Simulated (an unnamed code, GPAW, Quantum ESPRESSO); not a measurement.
# The valence band of NiSb as photoemission sees it, part 3 of 3

What would valence photoemission of NiSb look like, and what sets its shape?

unnamed code, Quantum ESPRESSO 7.5 and GPAW 26.7.0; DFT, PBEsol, plane-wave PAW, default files, scalar-relativistic (the session's first sound run).

So far. Step 6 (Quantum ESPRESSO: self-consistent run): The run ends at a pressure of -3.83 GPa. Step 9 (Quantum ESPRESSO: bands): Of the bands kept, 8 cross the Fermi level on this path, both spins counted.

The database entry behind the starting cell differs from later determinations by our own check (c about 0.3 % short), so it need not match the best structure at ambient conditions.

## Step 11: GPAW with atomic orbitals

This step: DFT, PBEsol, PAW datasets of GPAW, numerical atomic orbitals (LCAO), scalar-relativistic (GPAW 26.7.0).

An atomic-orbital basis pays off in large cells; this run shows what it costs in accuracy.

run.py reads:

```python
import json
import numpy as np
from ase import Atoms
from ase.parallel import paropen
from gpaw import GPAW, PW, FermiDirac, Mixer, MixerDif, setup_paths

setup_paths.insert(0, '.')
atoms = Atoms(['Sb', 'Sb', 'Ni', 'Ni'],
              cell=[[3.928, 0.0, 0.0], [-1.964, 3.401748, 0.0], [0.0, 0.0, 5.12]],
              scaled_positions=[[0.666667, 0.333333, 0.75], [0.333333, 0.666667, 0.25], [0.0, 0.0, 0.5], [0.0, 0.0, 0.0]],
              pbc=(True, True, True),
              magmoms=[0.0, 0.0, 1.0, 1.0])
params = dict(mode='lcao',
              xc='PBEsol',
              kpts={'size': (12, 12, 8), 'gamma': True},
              occupations=FermiDirac(0.05),
              nbands=-12,
              maxiter=200,
              txt='gs.txt',
              basis='dzp',
              h=0.2,
              mixer=MixerDif(0.05, 8, 80))
atoms.calc = calc = GPAW(**params)
atoms.get_potential_energy()
ef = calc.get_fermi_level()
nk, ns = len(calc.get_ibz_k_points()), calc.get_number_of_spins()
out = dict(free=atoms.get_potential_energy(force_consistent=True), ef=ef, nel=calc.get_number_of_electrons(), cell=atoms.cell[:], frac=atoms.get_scaled_positions(wrap=False),
           eig=[[calc.get_eigenvalues(k, s) for k in range(nk)] for s in range(ns)], forces=atoms.get_forces(apply_constraint=False), moments=atoms.get_magnetic_moments())
dense = calc.fixed_density(kpts={'size': (18, 18, 10), 'gamma': True}, txt='dos.txt')
out['eig_dense'] = [[dense.get_eigenvalues(k, s) for k in range(len(dense.get_ibz_k_points()))] for s in range(ns)]
dos = dense.dos(shift_fermi_level=False)
e = ef + np.arange(-36, 12, 0.05)
out['e'], out['dos'] = e - ef, dos.raw_dos(e, width=0.1)
kpts = [[0.0, 0.0, 0.0], [0.05, 0.0, 0.0], [0.1, 0.0, 0.0], [0.15, 0.0, 0.0], ..., [0.333333, 0.333333, 0.0]]  # list cut here
bands = calc.fixed_density(kpts=kpts, symmetry='off', txt='bands.txt')
out['band_e'] = [[bands.get_eigenvalues(k, s) for k in range(len(kpts))] for s in range(ns)]
with paropen('out.json', 'w') as f:
    json.dump(out, f, default=lambda a: a.tolist())
```

Command:

```sh
$ gpaw-setup -f PBEsol Sb > setup.log
$ gpaw-setup -f PBEsol Ni > setup.log
$ OMP_NUM_THREADS=1 mpirun -n 4 gpaw python run.py > run.log
```

The run was cut off at its time limit.

## Step 12: Another try

In this try the input is made faulty on purpose, to show what that does.

This step: DFT, PBEsol, plane-wave PAW, default files, scalar-relativistic; changed: hamiltonian.pseudopotentials = "pseudopotentialss", scf.max_iter = 100 (unnamed code).

input.yaml reads:

```yaml
crystal:
  lattice:
    - [3.928, 0.0, 0.0]
    - [-1.964, 3.4017477861, 0.0]
    - [0.0, 0.0, 5.12]
  atoms:
    - { symbol: Sb, position: [0.6666666667, 0.3333333333, 0.75] }
    - { symbol: Sb, position: [0.3333333333, 0.6666666667, 0.25] }
    - { symbol: Ni, position: [0.0, 0.0, 0.5], spin: 1.0 }
    - { symbol: Ni, position: [0.0, 0.0, 0.0], spin: 1.0 }
magnetization:
  spin_polarized: true
kpoints:
  mp_grid: { grid: [12, 12, 8] }
scf:
  occupations: { method: fermi_dirac, width: 0.05 }
  n_extra_bands: 12
  max_iter: 100
hamiltonian:
  xc: pbesol
  pseudopotentialss: { kind: paw }
output:
  forces: true
  stress: true
  dos:
    projected: true
    de: 0.05
    e_range: [-36, 12]
    nscf_kmesh: { grid: [18, 18, 12] }
```

Command:

```sh
$ dft run input.yaml --threads 4 --pin off --max-ram 8192MiB --backend cpu --events-out ev --progress --plain --runs-dir out
```

Elapsed: 0.02 s, on 4 threads; peak memory 0.021 GiB.

The program refused the input before any cycle.

The program's message: “Error: YAML parse error: error: line 21 column 3: unknown field `pseudopotentialss`, expected one of xc, dispersion, noncollinear_xc, pseudopotentials, hubbard, deformation_potential_offset, integrals”

A key was misspelt on purpose.

## Step 13: Other settings: accuracy = "medium" and scf.occupations.method = "gaussian"

This step: DFT, PBEsol, plane-wave PAW, default files, scalar-relativistic; changed: accuracy = "medium", scf.occupations.method = "gaussian" (unnamed code).

Some settings are changed to see whether the read-outs move.

input.yaml: that of step 12 with these lines changed.

```diff
@@ -15,8 +15,7 @@
 scf:
-  occupations: { method: fermi_dirac, width: 0.05 }
+  occupations: { method: gaussian, width: 0.05 }
   n_extra_bands: 12
-  max_iter: 100
 hamiltonian:
   xc: pbesol
-  pseudopotentialss: { kind: paw }
+  pseudopotentials: { kind: paw }
 output:
@@ -29 +28,2 @@
     nscf_kmesh: { grid: [18, 18, 12] }
+accuracy: medium
```

Wall time 24 s (4 threads); peak memory 0.89 GiB; 95 s of CPU time.

Numbers from this step:

- free energy: -24427.3508 eV
- energy at zero smearing: -24427.3499 eV
- smearing term TS: 0.001901 eV
- Fermi energy: 15.18 eV
- pressure: -2.010 GPa
- share of occupied states in no projected shell: 0.0095 of the occupied states in the window
- DOS at the Fermi level: 1.988 states/eV/cell

The DOS has structure finer than the step of the table below, so its rows give means over 2 eV, whole bins alone (the curve runs from -30.7 to 9.72 eV). Peaks (eV: height): total -29.1: 119, -2.0: 18.0; Ni 3d -2.8: 7.36, -2.0: 17.2, -1.4: 10.1; Sb 5p -5.4: 1.42, -3.5: 2.04, -3.0: 2.30, -2.6: 2.15; Sb 5s -9.6: 2.36; Ni 4s -6.2: 0.314, -3.5: 0.245, -2.0: 0.195, 5.2: 0.749.

* holds the states left over by the projection beside any projected weight of its own. DOS against E, zero at the Fermi level; means over each step; values in states/eV/cell:

```
E (eV)    total    Ni 3d    Sb 5p   Sb 5s    Ni 4s   Ni 4p*    Sb 4d
   -28    0.744   2.7e-4   1.4e-4  1.8e-5   2.9e-4   8.3e-6    0.743
   -26        0        0        0       0        0        0        0
   -24        0        0        0       0        0        0        0
   -22        0        0        0       0        0        0        0
   -20        0        0        0       0        0        0        0
   -18        0        0        0       0        0        0        0
   -16        0        0        0       0        0        0        0
   -14  0.00146        0   1.5e-5  7.5e-4   6.9e-4        0        0
   -12    0.509  0.00292   0.0624   0.298    0.144  0.00137   1.2e-4
   -10     1.36   0.0694    0.139    1.03    0.110  0.00871   6.8e-4
    -8    0.134   0.0101  0.00533   0.114  0.00287  0.00179        0
    -6     1.22    0.164    0.790  0.0840    0.167   0.0114   9.7e-4
    -4     3.01     1.48     1.27  0.0825    0.133   0.0460  0.00247
    -2     7.51     6.46    0.757  0.0547   0.0840    0.149  0.00399
     0     2.14     1.15    0.735   0.143   0.0426   0.0736   9.0e-4
     2     1.65    0.384    0.973  0.0850   0.0896    0.115   7.0e-4
     4     1.47    0.127    0.564  0.0283    0.357    0.397   7.4e-4
     6     1.85   0.0502    0.321  0.0402    0.415     1.02   5.9e-4
     8     2.21   0.0316    0.150  0.0176    0.130     1.88   1.9e-4
```

Side by side:

```csv
quantity,this run,base run,difference
DOS at the Fermi level (states/eV/cell),1.9878,1.9584,0.0294
```

The free energy moves by 1.5 meV an atom against the base run, the DOS at the Fermi level from 1.96 to 1.99 states/eV.

## Step 14: Cross-check between programs

Each program ran the same cell and functional with its own potentials and basis. Levels are from each run's zero of energy.

```
quantity  unnamed  QE  GPAW
```

## Step 15: Summary of results

```json
{
 "least gap on the mesh and the path": "under 0.05 eV or none",
 "strongest listed peak within 13 eV of the zero, at 1486.7 eV": "1.9 eV binding, mostly Ni 3d",
 "strongest listed peak within 13 eV of the zero, at 21.2 eV": "2.8 eV binding, mostly Sb 5p",
 "Ni 3d centre of the filled part": "-2.30 eV (9.0 states an atom)",
 "PBEsol (29 s on 4 threads)": "no clear gap, highest Al Kα peak within 13 eV at 1.9 eV (Ni 3d)",
 "spin–orbit (4 min on 4 threads)": "no clear gap, highest Al Kα peak within 13 eV at 2.0 eV (Ni 3d)",
 "antiparallel start, ending at a net 0.0 μB (63 s on 4 threads)": "no clear gap, highest Al Kα peak within 13 eV at 1.9 eV (Ni 3d)",
 "LDA (30 s on 4 threads)": "no clear gap, highest Al Kα peak within 13 eV at 1.9 eV (Ni 3d)",
 "qe": "no clear gap, highest Al Kα peak within 13 eV at 2.0 eV (Ni 3d)",
 "other settings (24 s on 4 threads)": "no clear gap, highest Al Kα peak within 13 eV at 1.9 eV (Ni 3d)"
}
```

In words: NiSb is without a gap at the base level, and its valence spectrum changes with photon energy as the shells' cross sections do. At 21.2 eV the valence spectrum has its highest listed peaks within 10.8 eV at 1.4 eV (Ni 3d), 1.9 eV (Ni 3d), 2.8 eV (Sb 5p), 3.5 eV (Sb 5p) and 5.5 eV (Sb 5p). At 1486.7 eV the valence spectrum has its highest listed peaks within 13 eV at 1.9 eV (Ni 3d), 2.8 eV (Ni 3d), 3.5 eV (Ni 3d) and 9.6 eV (Sb 5s), and the deeper Sb 4d line at 29.1 eV is higher still (without the spin–orbit splitting that a measurement shows). The shell named is the one with most of the intensity, cross sections included, not always the one with most states there. In the main run, from 1486.7 eV towards hard X-rays the Sb 5s share grows by 24 points, as its cross section falls more slowly with photon energy than those of the shells it gains on. At 21.2 eV the area is led by Sb 5p (68 %), at 9251.7 eV by Sb 4d (54 %), a shell that the model's window at 21.2 eV leaves out. These are Kohn–Sham levels; self-energy shifts and satellites are missing. Semilocal functionals underbind filled localised shells, so the Sb 4d peak should lie deeper in a measurement, and spin–orbit coupling splits d and f lines of heavy atoms. Each run has its own recipe for the spectra (widths, photon energies, in some runs the light), so peak heights and places can differ between runs for that reason too.

[Logs are printed without paths, hosts, clocks, repeated set-up lines and the standing remarks that a program may print on its own settings, such as how far it seeks lower states.]

[Hosts, paths, dates, database ids (printed as entryN), source tags and the programs' standing remarks are cut or masked in the printed files.]

[Maps of the electrostatic potential energy from the unnamed code leave out the sawtooth potential of an applied field or a dipole correction, so their vacuum need not be flat; work functions include it.]

[Peak lists hold at most the 14 tallest peaks of each spectrum; further lines can be left out.]
